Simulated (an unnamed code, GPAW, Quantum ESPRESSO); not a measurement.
# Bands by layer and vacuum level of the (111) face of fcc Al (9-atom slab), part 6 of 8

Aim: the bands that angle-resolved photoemission would see on the (111) face of fcc Al (9-atom slab), and the vacuum level.

From the literature, measured:
- Work function, clean Al(111): 4.24 eV (quoted literature experimental value). Quoted in “Microstructure, Corrosion and Mechanical Properties of TiC Particles/Al-5Mg Composite Fillers for Tungsten Arc Welding of 5083 Aluminum Alloy”, 2019, pmc:6766326.

unnamed code, Quantum ESPRESSO 7.5 and GPAW 26.7.0; DFT, PBE, plane-wave PAW, default files, scalar-relativistic (the session's first sound run).

So far, work function, upper face (eV): step 3 (relaxation, PBE) 4.04; step 4 (layer-resolved bands, DOS and potential, PBE) 4.08; step 5 (core holes, PBE) 4.07; step 7 (Quantum ESPRESSO: planar potential) 4.08.

## (9) Quantum ESPRESSO: bands

Level of this step: DFT, PBE, plane waves, ultrasoft GBRV pseudopotentials, scalar-relativistic (Quantum ESPRESSO).

The bands are solved at chosen points on the fixed potential, and their plane-wave coefficients give each state's share by layer.

File bands.in:

```
&control
  calculation = 'bands'
  prefix = 'pes'
  outdir = './tmp'
  pseudo_dir = './pp'
  verbosity = 'high'
/
&system
  ibrav = 0
  nat = 9
  ntyp = 1
  ecutwfc = 40.0
  ecutrho = 200.0
  occupations = 'smearing'
  nbnd = 24
  smearing = 'fd'
  degauss = 0.00367
/
&electrons
  conv_thr = 5.4e-08
  mixing_beta = 0.3
  electron_maxstep = 120
  mixing_mode = 'local-TF'
  diago_full_acc = .true.
/
ATOMIC_SPECIES
Al 26.9815 al_pbe_v1.uspp.F.UPF
CELL_PARAMETERS angstrom
 2.863506692 0.000000000 0.000000000
 1.431753346 2.479869539 0.000000000
 0.000000000 0.000000000 34.704347389
ATOMIC_POSITIONS crystal
Al -0.000000000 0.000000000 0.767743741
Al 0.333333333 0.333333333 0.700271758
Al 0.666666667 0.666666667 0.634142854
Al 0.000000000 0.000000000 0.567370333
Al 0.333333333 0.333333333 0.500000000
Al 0.666666667 0.666666667 0.432629667
Al 0.000000000 -0.000000000 0.365857145
Al 0.333333333 0.333333333 0.299728242
Al 0.666666667 0.666666667 0.232256259
K_POINTS crystal
48
 -0.33333333 0.33333333 0.00000000 1
 -0.36666667 0.31666667 0.00000000 1
 -0.40000000 0.30000000 0.00000000 1
 -0.43333333 0.28333333 0.00000000 1
 -0.46666667 0.26666667 0.00000000 1
 0.50000000 0.25000000 0.00000000 1
 ! [... 40 more points ...]
 -0.36666667 0.26666667 0.00000000 1
 -0.35000000 0.30000000 0.00000000 1
```

Command:

```sh
> OMP_NUM_THREADS=1 mpirun -n 4 pw.x -nk 4 -in bands.in > bands.out
```

Output:

```text
[banner, memory and clock lines left out]
Program PWSCF v.7.5 starts

          URL

     Atomic positions and unit cell read from directory:
     ./tmp/pes.save/

     Message from routine setup:
     using ibrav=0 with symmetry is DISCOURAGED, use correct ibrav instead

     G-vector sticks info

     bravais-lattice index     =            0
     lattice parameter (alat)  =       5.4112  a.u.
     unit-cell volume          =    1663.0585 (a.u.)^3
     number of atoms/cell      =            9
     number of atomic types    =            1
     number of electrons       =        27.00
     number of Kohn-Sham states=           24
     kinetic-energy cutoff     =      40.0000  Ry
     charge density cutoff     =     200.0000  Ry
     Exchange-correlation= SLA  PW   PBE  PBE
                           (   1   4   3   4   0   0   0)

     celldm(1)=   5.411243  celldm(2)=   0.000000  celldm(3)=   0.000000
     celldm(4)=   0.000000  celldm(5)=   0.000000  celldm(6)=   0.000000

     crystal axes: (cart. coord. in units of alat)
               a(1) = (   1.000000   0.000000   0.000000 )
               a(2) = (   0.500000   0.866025   0.000000 )
               a(3) = (   0.000000   0.000000  12.119527 )

     reciprocal axes: (cart. coord. in units 2 pi/alat)
               b(1) = (  1.000000 -0.577350  0.000000 )
               b(2) = (  0.000000  1.154701  0.000000 )
               b(3) = (  0.000000  0.000000  0.082511 )

     PseudoPot. # 1 for Al read from file:
     ./pp/al_pbe_v1.uspp.F.UPF
     Pseudo is Ultrasoft + core correction, Zval =  3.0
     Generated by new atomic code, or converted to UPF format
     Using radial grid of  893 points,  3 beta functions with:
                l(1) =   0
                l(2) =   1
                l(3) =   2
     Q(r) pseudized with  8 coefficients,  rinner =    0.900   0.900   0.900
                                                       0.900   0.900

     atomic species   valence    mass     pseudopotential
     Al                3.00    26.98150     Al( 1.00)

     12 Sym. Ops., with inversion, found ( 6 have fractional translation)

                                    s                        frac. trans.

      isym =  1     identity

 cryst.   s( 1) = (     1          0          0      )
                  (     0          1          0      )
                  (     0          0          1      )

 cart.    s( 1) = (  1.0000000  0.0000000  0.0000000 )
                  (  0.0000000  1.0000000  0.0000000 )
                  (  0.0000000  0.0000000  1.0000000 )

      isym =  2     180 deg rotation - cart. axis [1,0,0]

 cryst.   s( 2) = (     1          0          0      )    f =(  0.3333333 )
                  (     1         -1          0      )       (  0.3333333 )
                  (     0          0         -1      )       (  0.0000000 )

 cart.    s( 2) = (  1.0000000  0.0000000  0.0000000 )    f =(  0.5000000 )
                  (  0.0000000 -1.0000000  0.0000000 )       (  0.2886751 )
                  (  0.0000000  0.0000000 -1.0000000 )       (  0.0000000 )

      isym =  3     120 deg rotation - cryst. axis [0,0,1]

 cryst.   s( 3) = (    -1          1          0      )
                  (    -1          0          0      )
                  (     0          0          1      )

 cart.    s( 3) = ( -0.5000000 -0.8660254  0.0000000 )
                  (  0.8660254 -0.5000000  0.0000000 )
                  (  0.0000000  0.0000000  1.0000000 )

      isym =  4     120 deg rotation - cryst. axis [0,0,-1]

 cryst.   s( 4) = (     0         -1          0      )
                  (     1         -1          0      )
                  (     0          0          1      )

 cart.    s( 4) = ( -0.5000000  0.8660254  0.0000000 )
                  ( -0.8660254 -0.5000000  0.0000000 )
                  (  0.0000000  0.0000000  1.0000000 )

      isym =  5     180 deg rotation - cryst. axis [0,1,0]

 cryst.   s( 5) = (     0         -1          0      )    f =(  0.3333333 )
                  (    -1          0          0      )       (  0.3333333 )
                  (     0          0         -1      )       (  0.0000000 )

 cart.    s( 5) = ( -0.5000000 -0.8660254  0.0000000 )    f =(  0.5000000 )
                  ( -0.8660254  0.5000000  0.0000000 )       (  0.2886751 )
                  (  0.0000000  0.0000000 -1.0000000 )       (  0.0000000 )

      isym =  6     180 deg rotation - cryst. axis [1,1,0]

 cryst.   s( 6) = (    -1          1          0      )    f =(  0.3333333 )
                  (     0          1          0      )       (  0.3333333 )
                  (     0          0         -1      )       (  0.0000000 )

 cart.    s( 6) = ( -0.5000000  0.8660254  0.0000000 )    f =(  0.5000000 )
                  (  0.8660254  0.5000000  0.0000000 )       (  0.2886751 )
                  (  0.0000000  0.0000000 -1.0000000 )       (  0.0000000 )

      isym =  7     inversion

 cryst.   s( 7) = (    -1          0          0      )    f =(  0.3333333 )
                  (     0         -1          0      )       (  0.3333333 )
                  (     0          0         -1      )       (  0.0000000 )

 cart.    s( 7) = ( -1.0000000 -0.0000000  0.0000000 )    f =(  0.5000000 )
                  (  0.0000000 -1.0000000  0.0000000 )       (  0.2886751 )
                  (  0.0000000  0.0000000 -1.0000000 )       (  0.0000000 )

      isym =  8     inv. 180 deg rotation - cart. axis [1,0,0]

 cryst.   s( 8) = (    -1          0          0      )
                  (    -1          1          0      )
                  (     0          0          1      )

 cart.    s( 8) = ( -1.0000000 -0.0000000  0.0000000 )
                  (  0.0000000  1.0000000  0.0000000 )
                  (  0.0000000  0.0000000  1.0000000 )

      isym =  9     inv. 120 deg rotation - cryst. axis [0,0,1]

 cryst.   s( 9) = (     1         -1          0      )    f =(  0.3333333 )
                  (     1          0          0      )       (  0.3333333 )
                  (     0          0         -1      )       (  0.0000000 )

 cart.    s( 9) = (  0.5000000  0.8660254  0.0000000 )    f =(  0.5000000 )
                  ( -0.8660254  0.5000000  0.0000000 )       (  0.2886751 )
                  (  0.0000000  0.0000000 -1.0000000 )       (  0.0000000 )

      isym = 10     inv. 120 deg rotation - cryst. axis [0,0,-1]

 cryst.   s(10) = (     0          1          0      )    f =(  0.3333333 )
                  (    -1          1          0      )       (  0.3333333 )
                  (     0          0         -1      )       (  0.0000000 )

 cart.    s(10) = (  0.5000000 -0.8660254  0.0000000 )    f =(  0.5000000 )
                  (  0.8660254  0.5000000  0.0000000 )       (  0.2886751 )
[...]
k(   47) = (  -0.3666667   0.2666667   0.0000000), wk =   0.0416667
        k(   48) = (  -0.3500000   0.3000000   0.0000000), wk =   0.0416667

     Dense  grid:    79243 G-vectors     FFT dimensions: (  27,  27, 300)

     Smooth grid:    56641 G-vectors     FFT dimensions: (  24,  24, 270)

     The potential is recalculated from file :
     ./tmp/pes.save/charge-density

     negative rho (up, down):  1.758E-04 0.000E+00
     Starting wfcs are   36 randomized atomic wfcs

     Band Structure Calculation
     Davidson diagonalization with overlap

     Computing kpt #:     1  of    12 on this pool

     Computing kpt #:     2  of    12 on this pool

     Computing kpt #:     3  of    12 on this pool

     Computing kpt #:     4  of    12 on this pool

     Computing kpt #:     5  of    12 on this pool

     Computing kpt #:     6  of    12 on this pool

     Computing kpt #:     7  of    12 on this pool

     Computing kpt #:     8  of    12 on this pool

     Computing kpt #:     9  of    12 on this pool

     Computing kpt #:    10  of    12 on this pool

     Computing kpt #:    11  of    12 on this pool

     Computing kpt #:    12  of    12 on this pool

     ethr =  2.00E-10,  avg # of iterations = 54.5

     End of band structure calculation

          k =-0.3333 0.5774 0.0000 (  7080 PWs)   bands (ev):

    -0.0903  -0.0848  -0.0848   0.0952   0.1023   0.1023   0.4540   0.4540
     0.6037   0.9409   1.0508   1.0508   1.4587   1.6383   1.6383   1.9203
     2.5347   2.5347   3.7346   3.7346   3.9291   4.6695   4.6695   4.8153

          k =-0.3667 0.5774 0.0000 (  7072 PWs)   bands (ev):

    -0.8260  -0.6328  -0.2340   0.2412   0.3032   0.3258   0.4971   0.5131
     0.8590   0.8734   0.9814   1.3283   1.4219   1.5769   1.7977   2.0309
     2.5669   2.6311   3.5374   3.9975   4.0753   4.2328   5.0299   5.1443

          k =-0.4000 0.5774 0.0000 (  7094 PWs)   bands (ev):

    -1.5340  -1.3379  -0.9318  -0.4192   0.2013   0.7149   0.7467   0.9074
     0.9453   0.9890   1.2845   1.3503   1.6451   1.7348   1.8822   2.3675
     2.6177   2.9121   3.6307   3.7459   4.3828   4.5631   4.6872   5.4092

          k =-0.4333 0.5774 0.0000 (  7098 PWs)   bands (ev):

    -2.2081  -2.0100  -1.6001  -1.0800  -0.4411   0.3034   1.0800   1.2254
     1.2841   1.3823   1.4055   1.7079   1.7965   1.9428   2.2627   2.5916
     2.9590   3.1731   3.6964   4.0290   4.1874   4.7834   4.8362   5.1129

          k =-0.4667 0.5774 0.0000 (  7089 PWs)   bands (ev):

    -2.8471  -2.6475  -2.2349  -1.7101  -1.0629  -0.2994   0.5775   1.5040
     1.7266   1.7525   1.8841   1.9009   2.1342   2.2659   2.6438   2.9465
     3.3455   3.5852   3.8203   4.0379   4.2890   4.6234   5.3088   5.6037

          k = 0.5000 0.0000 0.0000 (  7095 PWs)   bands (ev):

    -3.4503  -3.2495  -2.8347  -2.3065  -1.6537  -0.8802   0.0203   1.0566
[...]
k = 0.4667-0.0000 0.0000 (  7099 PWs)   bands (ev):

[...]
k = 0.4333 0.0000 0.0000 (  7105 PWs)   bands (ev):

[...]
k = 0.4000 0.0000 0.0000 (  7131 PWs)   bands (ev):

[...]
k = 0.3667-0.0000 0.0000 (  7109 PWs)   bands (ev):

[...]
k = 0.3333 0.0000 0.0000 (  7119 PWs)   bands (ev):

[...]
k = 0.3000 0.0000 0.0000 (  7137 PWs)   bands (ev):

[...]
k = 0.2667-0.0000 0.0000 (  7137 PWs)   bands (ev):

[...]
k = 0.2333 0.0000 0.0000 (  7127 PWs)   bands (ev):

[...]
k = 0.2000 0.0000 0.0000 (  7163 PWs)   bands (ev):

[...]
k = 0.1667-0.0000 0.0000 (  7169 PWs)   bands (ev):

[...]
k = 0.1333 0.0000 0.0000 (  7195 PWs)   bands (ev):

[...]
k = 0.1000 0.0000 0.0000 (  7229 PWs)   bands (ev):

[...]
k = 0.0667-0.0000 0.0000 (  7241 PWs)   bands (ev):

[...]
k = 0.0333 0.0000 0.0000 (  7235 PWs)   bands (ev):

[...]
k = 0.0000 0.0000 0.0000 (  7225 PWs)   bands (ev):

[...]
k = 0.0278-0.0160 0.0000 (  7245 PWs)   bands (ev):

[...]
k = 0.0556-0.0321 0.0000 (  7243 PWs)   bands (ev):

[...]
k = 0.0833-0.0481 0.0000 (  7221 PWs)   bands (ev):

[...]
k = 0.1111-0.0642 0.0000 (  7213 PWs)   bands (ev):

[...]
k = 0.1389-0.0802 0.0000 (  7179 PWs)   bands (ev):

[...]
k = 0.1667-0.0962 0.0000 (  7163 PWs)   bands (ev):

[...]
k = 0.1944-0.1123 0.0000 (  7165 PWs)   bands (ev):

[...]
k = 0.2222-0.1283 0.0000 (  7139 PWs)   bands (ev):

[...]
k = 0.2500-0.1443 0.0000 (  7129 PWs)   bands (ev):

[...]
k = 0.2778-0.1604 0.0000 (  7113 PWs)   bands (ev):

[...]
k = 0.3056-0.1764 0.0000 (  7124 PWs)   bands (ev):

[...]
k = 0.3333-0.1925 0.0000 (  7100 PWs)   bands (ev):

[...]
k = 0.3611-0.2085 0.0000 (  7084 PWs)   bands (ev):

[...]
k = 0.3889-0.2245 0.0000 (  7052 PWs)   bands (ev):

[...]
k = 0.4167-0.2406 0.0000 (  7046 PWs)   bands (ev):

[...]
k = 0.4444-0.2566 0.0000 (  7016 PWs)   bands (ev):

[...]
k = 0.4722-0.2726 0.0000 (  7028 PWs)   bands (ev):

[...]
k = 0.5000-0.2887 0.0000 (  7028 PWs)   bands (ev):

[...]
k =-0.4833 0.3175 0.0000 (  7022 PWs)   bands (ev):

[...]
k =-0.4667 0.3464 0.0000 (  7022 PWs)   bands (ev):

[...]
k =-0.4500 0.3753 0.0000 (  7048 PWs)   bands (ev):

[...]
k =-0.4333 0.4041 0.0000 (  7070 PWs)   bands (ev):

[...]
k =-0.4167 0.4330 0.0000 (  7064 PWs)   bands (ev):

[...]
k =-0.4000 0.4619 0.0000 (  7068 PWs)   bands (ev):

[...]
k =-0.3833 0.4907 0.0000 (  7082 PWs)   bands (ev):

[...]
0.6073   0.7055   1.1881   1.6665   2.2720   2.3528   2.4929   2.7234
     2.8421   3.1108   3.4560   4.0209   4.5033   5.0552   5.1092   5.1469

          k =-0.3667 0.5196 0.0000 (  7072 PWs)   bands (ev):

    -0.7719  -0.7681  -0.5808  -0.5764  -0.2220  -0.1256   0.3047   0.3711
     0.8776   0.9813   1.4474   1.4842   1.6881   1.9132   2.0736   2.4164
     2.6620   2.7471   3.4416   4.0685   4.2180   4.4556   5.1406   5.2654

          k =-0.3500 0.5485 0.0000 (  7080 PWs)   bands (ev):

    -0.4482  -0.4443  -0.2588  -0.2539   0.0966   0.1931   0.6061   0.6502
     0.7182   0.8895   1.1693   1.3032   1.3091   1.6608   1.8203   2.0705
     2.4618   2.7016   3.5432   3.7928   4.3645   4.4413   4.4482   5.4300

     XML data file, pseudopotentials, collected wavefunctions

```

A(k,E), total over k along the path and E. Zero: Fermi level.

Values in eV⁻¹, 12 rows by 16 columns, each cell a mean:
```
3.1 2.7 3.9 1.0 1.1 0.3 0.1 0.1 0.8 1.4 2.2 1.7 1.9 1.2 2.2 3.4
3.3 4.1 3.7 1.1 0.3 0.9 1.2 1.1 0.4 0.8 2.4 1.8 1.9 2.1 3.0 2.9
1.9 3.1 2.7 0.6 1.0 0.5 0.1 0.1 0.9 0.5 1.9 2.3 2.0 2.4 3.0 1.8
3.0 5.3 1.0 0.7 0.3 0.8 1.2 1.1 0.3 0.9 1.5 2.0 1.8 1.5 2.9 3.5
5.8 3.5 0.8 0.7 0.9 0.7 0.1 0.3 1.1 0.4 1.4 2.2 1.6 1.5 1.8 5.1
6.1 1.1 0.9 0.9 0.5 0.6 1.2 1.0 0.2 0.9 0.9 2.6 2.3 2.1 3.0 5.1
3.3 1.2 1.1 0.8 0.8 0.9 0.2 0.4 1.2 0.9 0.8 2.0 2.7 3.2 3.6 5.7
1.4 1.4 0.8 0.8 1.1 0.5 1.2 0.8 0.7 0.8 0.9 1.5 3.9 4.1 5.5 1.3
0.5 2.0 1.2 0.9 0.6 1.1 1.2 1.2 0.6 1.0 1.1 1.3 4.3 5.1 1.3 0.1
0.1 2.1 1.5 1.1 0.9 0.9 0.2 0.5 1.1 0.8 1.0 1.4 1.1 0.2 0.1 0.0
0.0 0.9 1.6 1.2 1.1 0.5 1.2 0.8 0.7 1.0 1.3 2.3 0.2 0.0 0.0 0.0
0.0 0.1 2.5 1.3 1.1 1.1 1.1 1.2 0.9 1.2 1.6 1.2 0.0 0.0 0.0 0.0
```
Columns: k along the path (Å⁻¹) from 0 to 3.46; rows upwards: E (eV) from -7.7 to 1.71.

Peaks of A(k,E) at the labelled points: for each region the eleven nearest the zero at most, each over 6 % of that point's highest, and the highest may be left out; weight and spread sum the levels within three half widths or 0.3 eV, so near peaks share levels. Peaks of the spectral function, the first 40 of 84 rows:

```csv
point,weight on,E (eV),A (1/eV),weight near the peak,rms spread of levels (eV)
K,total,-2.56,8.316,3,0.071
K,total,-2.22,9.137,3,0.052
K,total,-2.12,14.12,3,0.052
K,total,-1.7,7.741,3,0.085
K,total,-1.52,13.54,4,0.165
K,total,-1.24,7.022,3,0.133
K,total,-0.62,12.61,2,0
K,total,0.58,12.96,3,0.092
K,total,0.76,7.219,3,0.092
K,total,1.5,13.19,3,0.069
K,total,1.64,7.623,3,0.069
K,top,-2.56,2.221,0.816,0.071
K,top,-2.22,2.677,0.762,0.054
K,top,-2.12,3.223,0.762,0.054
K,top,-1.7,1.907,0.571,0.089
K,top,-1.52,2.165,0.732,0.171
K,top,-1.24,1.164,0.471,0.134
K,top,-0.62,4.228,0.674,0
K,top,0.58,3.392,0.695,0.083
K,top,0.76,1.283,0.695,0.083
K,top,1.5,2.773,0.676,0.071
K,top,1.64,1.905,0.676,0.071
K,middle,-2.7,4.861,1.055,0.07
K,middle,-2.56,2.868,1.055,0.07
K,middle,-2.12,5.321,1.07,0.049
K,middle,-1.7,1.593,0.925,0.069
K,middle,-1.52,5.017,1.345,0.157
K,middle,-1.24,2.887,1.176,0.135
K,middle,-0.62,2.034,0.317,0
K,middle,0.58,3.835,1.04,0.097
K,middle,0.76,3.156,1.04,0.097
K,middle,1.5,4.734,0.957,0.062
K,middle,1.64,1.95,0.957,0.062
Γ,total,-7.46,6.383,1,0
Γ,total,-6.34,6.332,1,0
Γ,total,-5.08,6.383,1,0
Γ,total,-3.94,6.337,1,0
Γ,total,-2.46,6.356,1,0
Γ,total,-0.94,6.387,1,0
Γ,total,0.56,6.377,1,0
```

Levels are drawn here with a half width of 0.05 eV, so heights of A(k,E) don't compare between steps with other widths.

(Continued in part 7 of 8.)

[Logs are printed without paths, hosts, clocks, repeated set-up lines and the standing remarks that a program may print on its own settings, such as how far it seeks lower states.]

[Hosts, paths, dates, database ids (printed as entryN), source tags and the programs' standing remarks are cut or masked in the printed files.]

[Maps of the electrostatic potential energy from the unnamed code leave out the sawtooth potential of an applied field or a dipole correction, so their vacuum need not be flat; work functions include it.]
